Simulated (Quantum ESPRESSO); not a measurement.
# Near-edge structure at the O K edge of Nd2O3 (P-3m1), part 2 of 2

How do site, polarisation and core hole shape the O K edge of Nd2O3 (P-3m1)?

Quantum ESPRESSO 7.5; X-ray absorption near-edge structure, plane-wave PAW LDA, one-electron final states by a Lanczos continued fraction.

So far. Step 10 (Spectrum with FCH, O atom 3): The hole costs E(hole) − E(ground) = 521.44 eV, and the lowest empty level of the hole cell lies at 13.33 eV, which puts the zero at 534.77 eV. One term is added: -8.83 eV, since the hole is spin-paired here and a spin-polarised one costs that much less in the free atom (computed apart). The photon energy is then 525.94 eV.

## Step 15: Spectrum with FCH, O atom 4

xspectra.in reads:

```
&input_xspectra
   calculation='xanes_dipole', edge='K'
   prefix='x', outdir='tmp', xiabs=3, xe0=11.2868
   xonly_plot=.false., x_save_file='xanes.sav'
   xniter=3000, xcheck_conv=20, xerror=0.005
   xcoordcrys=.false., xepsilon(1)=1, xepsilon(2)=0, xepsilon(3)=0
/
&plot
   xnepoint=413, xemin=-10, xemax=45, terminator=.true., cut_occ_states=.true.
   xgamma=0.4
/
&pseudos
   filecore='../O.wfc'
/
&cut_occ
   cut_desmooth=0.1, cut_stepl=0.05, cut_stepu=0.05, cut_ierror=1e-5
/
4 4 4 0 0 0
```

Command:

```
$ OMP_NUM_THREADS=1 mpirun --oversubscribe --bind-to none -np 4 xspectra.x -nk 4 -in xspectra.in > xspectra.out
```

Wall time 2.8 min (4 MPI ranks of AMD EPYC 9R14 (Zen 4), shared host); peak memory 0.26 GiB; 11 min of CPU time.

The O K spectrum, O atom 4, full core hole (charged cell) (energy from the lowest empty level; intensity scaled to a mean of 1 over the first 20 eV; the points at xe0, where the cut of filled states can leave a spike, are interpolated; polarised curves are means over the symmetry-equivalent atoms):

| E (eV) | isotropic | ε ⊥ c | ε ∥ c |
| --- | --- | --- | --- |
| -2.0 | 0.08 | 0.08 | 0.09 |
| -1.0 | 0.16 | 0.16 | 0.17 |
| 0.0 | 0.67 | 0.68 | 0.65 |
| 1.0 | 1.40 | 1.15 | 1.90 |
| 2.0 | 1.05 | 0.87 | 1.40 |
| 3.0 | 1.12 | 1.11 | 1.14 |
| 4.0 | 1.54 | 1.57 | 1.47 |
| 5.0 | 2.35 | 2.85 | 1.35 |
| 6.0 | 1.07 | 1.19 | 0.82 |
| 7.0 | 0.72 | 0.67 | 0.82 |
| 8.0 | 0.62 | 0.56 | 0.74 |
| 9.0 | 0.86 | 0.87 | 0.85 |
| 10.0 | 0.92 | 0.81 | 1.12 |
| 11.0 | 1.25 | 1.14 | 1.46 |
| 12.0 | 0.94 | 0.79 | 1.23 |
| 13.0 | 0.83 | 0.74 | 1.02 |
| 14.0 | 0.85 | 0.91 | 0.72 |
| 15.0 | 0.85 | 1.01 | 0.51 |
| 16.0 | 0.64 | 0.76 | 0.40 |
| 17.0 | 0.68 | 0.77 | 0.49 |
| 18.0 | 0.75 | 0.86 | 0.52 |
| 19.0 | 0.73 | 0.75 | 0.67 |
| 20.0 | 0.79 | 0.72 | 0.92 |
| 21.0 | 0.89 | 0.76 | 1.14 |
| 22.0 | 1.13 | 1.04 | 1.30 |
| 23.0 | 0.99 | 0.98 | 1.00 |
| 24.0 | 0.81 | 0.77 | 0.91 |
| 25.0 | 0.67 | 0.63 | 0.76 |
| 26.0 | 0.57 | 0.55 | 0.61 |
| 27.0 | 0.58 | 0.64 | 0.46 |
| 28.0 | 0.60 | 0.68 | 0.45 |
| 29.0 | 0.59 | 0.66 | 0.45 |
| 30.0 | 0.67 | 0.79 | 0.42 |
| 31.0 | 0.68 | 0.79 | 0.48 |
| 32.0 | 0.63 | 0.67 | 0.55 |

Main maxima below 24 eV (height): 0.8 eV (1.42), 4.8 eV (2.53), 10.8 eV (1.26), 14.6 eV (0.91), 18.3 eV (0.79) and 21.9 eV (1.14). 

The hole costs E(hole) − E(ground) = 521.68 eV, and the lowest empty level of the hole cell lies at 13.15 eV, which puts the zero at 534.83 eV. With the free-atom term of -8.83 eV for this edge, the photon energy is 526.00 eV.

## Step 16: Another broadening

xspectra_plot.in reads:

```
&input_xspectra
   calculation='xanes_dipole', edge='K'
   prefix='x', outdir='tmp', xiabs=3, xe0=11.2868
   xonly_plot=.true., x_save_file='xanes.sav'
   xniter=3000, xcheck_conv=20, xerror=0.005
   xcoordcrys=.false., xepsilon(1)=1, xepsilon(2)=0, xepsilon(3)=0
/
&plot
   xnepoint=413, xemin=-10, xemax=45, terminator=.true., cut_occ_states=.true.
   gamma_mode='variable', gamma_energy(1)=4, gamma_energy(2)=25, gamma_value(1)=0.3, gamma_value(2)=2.5
/
&pseudos
   filecore='../O.wfc'
/
&cut_occ
   cut_desmooth=0.1, cut_stepl=0.05, cut_stepu=0.05, cut_ierror=1e-5
/
4 4 4 0 0 0
```

Command:

```
$ OMP_NUM_THREADS=1 xspectra.x -in xspectra_plot.in > xspectra_plot.out
```

Run time: 2.7 s. Hardware: 1 MPI rank; peak memory 0.05 GiB.

With a Lorentzian half width 0.3 eV up to 4 eV, rising linearly to 2.5 eV at 25 eV (counted from xe0, 1.9 eV below the zero used here), the maxima are 0.8 eV (1.54), 4.8 eV (2.12), 10.8 eV (1.01) and 21.8 eV (0.82).

## Step 17: The atom with a core hole

The transition-state run needs a data set with half a core electron removed.

O.lda-n-kjpaw-1shch.ld1.in reads:

```
&input
   title='O', zed=8., rel=1, iswitch=3, dft='PZ',
   config='1s1.5 2s2 2p4.5'
/
&inputp
   file_pseudopw='O.lda-n-kjpaw-1shch.UPF', author='',
   lpaw=.true.,
   pseudotype=3,
   lloc=-1,
   rcloc=1.1,
   which_augfun='PSQ',
   rmatch_augfun_nc=.true.,
   nlcc=.true.,
   new_core_ps=.true.,
   rcore=0.7,
   tm=.true.,
   zval=6.5,
   lgipaw_reconstruction=.true., use_paw_as_gipaw=.true.
/
4
2S  1  0  2.00  0.00  1.00  1.30  0.0
2S  1  0  0.00  1.00  1.00  1.30  0.0
2P  2  1  4.50  0.00  0.90  1.35  0.0
2P  2  1  0.00  0.05  0.90  1.35  0.0
```

Command:

```
$ ld1.x < O.lda-n-kjpaw-1shch.ld1.in > O.lda-n-kjpaw-1shch.ld1.out
```

The job ended after 0.91 s (1 MPI rank; peak memory 0.12 GiB).

## Step 18: Supercell with HCH, O atom 3

The holes are 6.7 Å apart. Half a hole is Slater's transition state, a compromise that weakens the attraction.

Changed against the first core-hole run: core hole from full to half.

scf.in reads:

```
&control
   calculation='scf', prefix='x', pseudo_dir='../pp', outdir='tmp', tprnfor=.true.
/
&system
   ibrav=0, nat=15, ntyp=3, nbnd=64
   ecutwfc=50, ecutrho=360
   occupations='fixed'
   tot_charge=0.5
/
&electrons
   conv_thr=1.5e-07, electron_maxstep=120
   mixing_beta=0.5
/
ATOMIC_SPECIES
Nd 1.0 Nd.lda-spdn-kjpaw.UPF
O0 1.0 O.lda-n-kjpaw-1shch.UPF
O 1.0 O.lda-n-kjpaw.UPF
CELL_PARAMETERS angstrom
  5.77074349 3.33174031 0.00000000
  0.00000000 -6.66348061 0.00000000
  1.92358116 3.33174031 -6.02041543
ATOMIC_POSITIONS crystal
Nd   0.08262002 0.58404665 0.75213994
Nd   0.41595335 0.25071331 0.75213994
Nd   0.74928669 0.91737998 0.75213994
Nd   0.58404665 0.74928669 0.24786006
Nd   0.91737998 0.41595335 0.24786006
Nd   0.25071331 0.08262002 0.24786006
O0   0.00000000 0.00000000 0.00000000
O    0.33333333 0.66666667 0.00000000
O    0.66666667 0.33333333 0.00000000
O    0.21505428 0.45161239 0.35483716
O    0.54838761 0.11827905 0.35483716
O    0.88172095 0.78494572 0.35483716
O    0.45161239 0.88172095 0.64516284
O    0.78494572 0.54838761 0.64516284
O    0.11827905 0.21505428 0.64516284
K_POINTS automatic
4 4 4 0 0 0
```

Command:

```
$ OMP_NUM_THREADS=1 mpirun --oversubscribe --bind-to none -np 4 pw.x -nk 4 -in scf.in > scf.out
```

It took 67 s on 4 MPI ranks; peak memory 0.39 GiB.

Energy with the hole: -1588291.037 eV, cores included.

## Step 19: Spectrum with HCH, O atom 3

Changed against the first core-hole run: core hole from full to half.

Edit xspectra.in of step 15 so:

```diff
@@ -2,3 +2,3 @@
    calculation='xanes_dipole', edge='K'
-   prefix='x', outdir='tmp', xiabs=3, xe0=11.2868
+   prefix='x', outdir='tmp', xiabs=2, xe0=11.3197
    xonly_plot=.false., x_save_file='xanes.sav'
```

Command:

```
$ OMP_NUM_THREADS=1 mpirun --oversubscribe --bind-to none -np 4 xspectra.x -nk 4 -in xspectra.in > xspectra.out
```

Run time: 2.6 min. Hardware: 4 MPI ranks; peak memory 0.25 GiB.

| E (eV) | first run | this run |
| --- | --- | --- |
| -2.0 | 0.08 | 0.07 |
| -1.0 | 0.15 | 0.12 |
| 0.0 | 0.47 | 0.32 |
| 1.0 | 2.24 | 1.42 |
| 2.0 | 1.56 | 1.71 |
| 3.0 | 1.29 | 1.42 |
| 4.0 | 1.34 | 1.31 |
| 5.0 | 1.65 | 1.72 |
| 6.0 | 1.38 | 1.90 |
| 7.0 | 0.75 | 0.99 |
| 8.0 | 0.89 | 0.94 |
| 9.0 | 0.70 | 0.85 |
| 10.0 | 0.47 | 0.51 |
| 11.0 | 0.54 | 0.54 |
| 12.0 | 0.67 | 0.63 |
| 13.0 | 0.67 | 0.65 |
| 14.0 | 0.80 | 0.76 |
| 15.0 | 0.81 | 0.81 |
| 16.0 | 0.61 | 0.57 |
| 17.0 | 0.79 | 0.68 |
| 18.0 | 1.10 | 1.04 |
| 19.0 | 0.89 | 0.82 |
| 20.0 | 0.99 | 0.95 |
| 21.0 | 0.93 | 0.92 |
| 22.0 | 0.88 | 0.91 |
| 23.0 | 0.69 | 0.75 |
| 24.0 | 0.54 | 0.57 |
| 25.0 | 0.48 | 0.50 |
| 26.0 | 0.39 | 0.38 |
| 27.0 | 0.40 | 0.37 |
| 28.0 | 0.47 | 0.42 |
| 29.0 | 0.58 | 0.49 |
| 30.0 | 0.68 | 0.55 |
| 31.0 | 0.73 | 0.60 |
| 32.0 | 0.79 | 0.70 |

The scaled spectrum changes by 17 % r.m.s. A shift of +0.2 eV leaves 9 %. The highest intensity below 16 eV goes from 1.1 eV (2.42) to 1.5 eV (2.18).

## Step 20: Cell without a hole, the energy reference

The cell and mesh change for the next run, so it gets a reference energy of its own.

scf.in reads:

```
&control
   calculation='scf', prefix='x', pseudo_dir='../pp', outdir='tmp', tprnfor=.true.
/
&system
   ibrav=0, nat=5, ntyp=2, nbnd=24
   ecutwfc=50, ecutrho=360
   occupations='fixed'
/
&electrons
   conv_thr=5.0e-08, electron_maxstep=120
   mixing_beta=0.5
/
ATOMIC_SPECIES
Nd 1.0 Nd.lda-spdn-kjpaw.UPF
O 1.0 O.lda-n-kjpaw.UPF
CELL_PARAMETERS angstrom
  -1.92358116 -3.33174031 0.00000000
  -3.84716233 0.00000000 0.00000000
  0.00000000 0.00000000 -6.02041543
ATOMIC_POSITIONS crystal
Nd   0.33333333 0.33333333 0.75213994
Nd   0.66666667 0.66666667 0.24786006
O    0.00000000 0.00000000 0.00000000
O    0.33333333 0.33333333 0.35483716
O    0.66666667 0.66666667 0.64516284
K_POINTS automatic
5 5 3 0 0 0
```

Command:

```
$ OMP_NUM_THREADS=1 mpirun --oversubscribe --bind-to none -np 4 pw.x -nk 4 -in scf.in > scf.out
```

Elapsed: 7.7 s, on 4 MPI ranks; peak memory 0.14 GiB.

## Step 21: Cell with FCH, O atom 3

A smaller cell brings the holes closer; here they are 3.8 Å apart.

Changed against the first core-hole run: supercell atoms from 15 to 5.

Edit scf.in of step 20 so:

```diff
@@ -4,5 +4,6 @@
 &system
-   ibrav=0, nat=5, ntyp=2, nbnd=24
+   ibrav=0, nat=5, ntyp=3, nbnd=24
    ecutwfc=50, ecutrho=360
    occupations='fixed'
+   tot_charge=1
 /
@@ -14,2 +15,3 @@
 Nd 1.0 Nd.lda-spdn-kjpaw.UPF
+O0 1.0 O.lda-n-kjpaw-1sch.UPF
 O 1.0 O.lda-n-kjpaw.UPF
@@ -22,3 +24,3 @@
 Nd   0.66666667 0.66666667 0.24786006
-O    0.00000000 0.00000000 0.00000000
+O0   0.00000000 0.00000000 0.00000000
 O    0.33333333 0.33333333 0.35483716
```

Elapsed: 8.5 s, on 4 MPI ranks; peak memory 0.14 GiB.

## Step 22: Spectrum with FCH, O atom 3

Changed against the first core-hole run: supercell atoms from 15 to 5.

Edit xspectra.in of step 19 so:

```diff
@@ -2,3 +2,3 @@
    calculation='xanes_dipole', edge='K'
-   prefix='x', outdir='tmp', xiabs=2, xe0=11.3197
+   prefix='x', outdir='tmp', xiabs=2, xe0=11.4673
    xonly_plot=.false., x_save_file='xanes.sav'
@@ -17,2 +17,2 @@
 /
-4 4 4 0 0 0
+7 7 4 0 0 0
```

Command:

```
$ OMP_NUM_THREADS=1 mpirun --oversubscribe --bind-to none -np 4 xspectra.x -nk 4 -in xspectra.in > xspectra.out
```

It took 37 s on 4 MPI ranks; peak memory 0.12 GiB; 2.4 min of CPU time.

These settings depart from the first run's and aren't meant as converged.

Against the first run the r.m.s. difference is 10 %. Another feature, at 5.4 eV (1.95), becomes the highest below 16 eV; the one at 1.1 eV (2.42) is now at 1.1 eV (1.94).

| E (eV) | first run | this run |
| --- | --- | --- |
| -2.0 | 0.08 | 0.09 |
| -0.5 | 0.24 | 0.28 |
| 1.0 | 2.24 | 1.93 |
| 2.5 | 1.68 | 1.50 |
| 4.0 | 1.34 | 1.40 |
| 5.5 | 1.89 | 1.91 |
| 7.0 | 0.75 | 0.88 |
| 8.5 | 0.89 | 0.97 |
| 10.0 | 0.47 | 0.46 |
| 11.5 | 0.61 | 0.61 |
| 13.0 | 0.67 | 0.75 |
| 14.5 | 0.85 | 0.83 |
| 16.0 | 0.61 | 0.67 |
| 17.5 | 0.98 | 0.90 |
| 19.0 | 0.89 | 0.93 |
| 20.5 | 0.93 | 1.00 |
| 22.0 | 0.88 | 0.86 |
| 23.5 | 0.59 | 0.67 |
| 25.0 | 0.48 | 0.44 |
| 26.5 | 0.41 | 0.42 |
| 28.0 | 0.47 | 0.42 |
| 29.5 | 0.60 | 0.62 |
| 31.0 | 0.73 | 0.76 |

## Step 23: What the core hole does

Both curves are counted from their own zero, so only the shift of weight within the empty states shows.

| E (eV) | no hole | FCH |
| --- | --- | --- |
| -2.0 | 0.07 | 0.08 |
| -1.0 | 0.11 | 0.15 |
| 0.0 | 0.26 | 0.47 |
| 1.0 | 0.98 | 2.24 |
| 2.0 | 1.81 | 1.56 |
| 3.0 | 1.46 | 1.29 |
| 4.0 | 1.24 | 1.34 |
| 5.0 | 1.81 | 1.65 |
| 6.0 | 2.05 | 1.38 |
| 7.0 | 1.12 | 0.75 |
| 8.0 | 1.02 | 0.89 |
| 9.0 | 1.05 | 0.70 |
| 10.0 | 0.57 | 0.47 |
| 11.0 | 0.57 | 0.54 |
| 12.0 | 0.58 | 0.67 |
| 13.0 | 0.66 | 0.67 |
| 14.0 | 0.68 | 0.80 |
| 15.0 | 0.77 | 0.81 |
| 16.0 | 0.61 | 0.61 |
| 17.0 | 0.61 | 0.79 |
| 18.0 | 0.86 | 1.10 |
| 19.0 | 0.84 | 0.89 |
| 20.0 | 0.88 | 0.99 |
| 21.0 | 0.94 | 0.93 |
| 22.0 | 0.86 | 0.88 |
| 23.0 | 0.80 | 0.69 |
| 24.0 | 0.62 | 0.54 |
| 25.0 | 0.50 | 0.48 |
| 26.0 | 0.39 | 0.39 |
| 27.0 | 0.40 | 0.40 |
| 28.0 | 0.37 | 0.47 |
| 29.0 | 0.43 | 0.58 |
| 30.0 | 0.48 | 0.68 |
| 31.0 | 0.52 | 0.73 |
| 32.0 | 0.61 | 0.79 |

With each curve scaled to its own mean, the area from −2 to 6 eV with the hole is 9.7 against 8.7, and the centre of weight from −1 to 20 eV moves by -0.0 eV (first and strongest maxima below 20 eV: 1.7 eV (1.94), 5.0 eV (1.81) and 6.2 eV (2.09) without the hole, 1.1 eV (2.42), 2.5 eV (1.69) and 5.5 eV (1.89) with it); the shape changes all the same, by 28 % r.m.s.

## Step 24: Site by site

| atom | surroundings | onset shift (eV) | energy of the highest intensity below 16 eV |
| --- | --- | --- | --- |
| 3 | 6 Nd at 2.68 Å (octahedral, site symmetry -3m) | +0.00 | 1.1 |
| 4 | 3 Nd at 2.31 Å and 1 Nd at 2.39 Å (distorted tetrahedral, site symmetry 3m) | +0.06 | 4.8 |

On one energy scale, from the first site's zero:

| E (eV) | atom 3 | atom 4 |
| --- | --- | --- |
| -2.0 | 0.08 | 0.08 |
| -1.0 | 0.15 | 0.15 |
| 0.0 | 0.47 | 0.61 |
| 1.0 | 2.24 | 1.41 |
| 2.0 | 1.56 | 1.07 |
| 3.0 | 1.29 | 1.12 |
| 4.0 | 1.34 | 1.50 |
| 5.0 | 1.65 | 2.44 |
| 6.0 | 1.38 | 1.10 |
| 7.0 | 0.75 | 0.73 |
| 8.0 | 0.89 | 0.60 |
| 9.0 | 0.70 | 0.86 |
| 10.0 | 0.47 | 0.89 |
| 11.0 | 0.54 | 1.25 |
| 12.0 | 0.67 | 0.96 |
| 13.0 | 0.67 | 0.82 |
| 14.0 | 0.80 | 0.84 |
| 15.0 | 0.81 | 0.86 |
| 16.0 | 0.61 | 0.64 |
| 17.0 | 0.79 | 0.68 |
| 18.0 | 1.10 | 0.73 |
| 19.0 | 0.89 | 0.73 |
| 20.0 | 0.99 | 0.78 |
| 21.0 | 0.93 | 0.88 |
| 22.0 | 0.88 | 1.13 |
| 23.0 | 0.69 | 0.99 |
| 24.0 | 0.54 | 0.83 |
| 25.0 | 0.48 | 0.67 |
| 26.0 | 0.39 | 0.58 |
| 27.0 | 0.40 | 0.58 |
| 28.0 | 0.47 | 0.60 |
| 29.0 | 0.58 | 0.59 |
| 30.0 | 0.68 | 0.66 |
| 31.0 | 0.73 | 0.70 |
| 32.0 | 0.79 | 0.63 |

## Step 25: Summary of results

```json
{
  "absorber and edge": "O K, atom 3 of the ground-state input (counted from 1)",
  "surroundings": "6 Nd at 2.68 Å (octahedral, site symmetry -3m)",
  "highest intensity below 16 eV": "1.1 eV above the zero, height 2.42",
  "photon energy of the zero, with the added terms": "525.9 eV (raw 534.8 eV; LDA puts this hole about 4 eV below PBE, itself good to a few eV)"
}
```

In words: The O K edge of atom 3, with 6 Nd at 2.68 Å (octahedral, site symmetry -3m), has its highest intensity of the first 16 eV at 1.1 eV above the zero, near 527 eV in photon energy (LDA puts this hole about 4 eV below PBE, itself good to a few eV), 2.4 times the mean level of the first 20 eV (Lorentzian half width 0.4 eV). The O K spectra of the 2 sites differ in shape by up to 32 % r.m.s. after the best shift, and their zeros spread over 0.06 eV. With each curve scaled to its own mean, the area from −2 to 6 eV with the hole is 9.7 against 8.7, and the centre of weight from −1 to 20 eV moves by -0.0 eV (first and strongest maxima below 20 eV: 1.7 eV (1.94), 5.0 eV (1.81) and 6.2 eV (2.09) without the hole, 1.1 eV (2.42), 2.5 eV (1.69) and 5.5 eV (1.89) with it); the shape changes all the same, by 28 % r.m.s. Changing the core hole from full to half alters the shape by 17 % r.m.s., a modest effect on the whole. A cell with holes 3.8 Å apart changes the curve by 10 % r.m.s. (10 % after the best shift). At the O K edge of atom 3 polarisation matters most near 1.1 eV, where the curves differ by 2.1 on this scale. The run has no spin polarisation, although Nd can carry a moment. Lanthanide 4f electrons are frozen in the core. The structure is a computed Materials Project entry and may be a hypothetical form.

[Logs are printed without paths, hosts, clocks, repeated set-up lines and the standing remarks that a program may print on its own settings, such as how far it seeks lower states.]

[Hosts, paths, dates, database ids (printed as entryN), source tags and the programs' standing remarks are cut or masked in the printed files.]

[Lists of maxima count a maximum above −3 eV only where it reaches 4 % of the highest in the window and stands out from its surroundings by 2 % of it (1.5 % where it reaches 55 %); shoulders and weaker maxima are passed over, and of the rest the first, up to two pre-edge ones and the few strongest are named.]
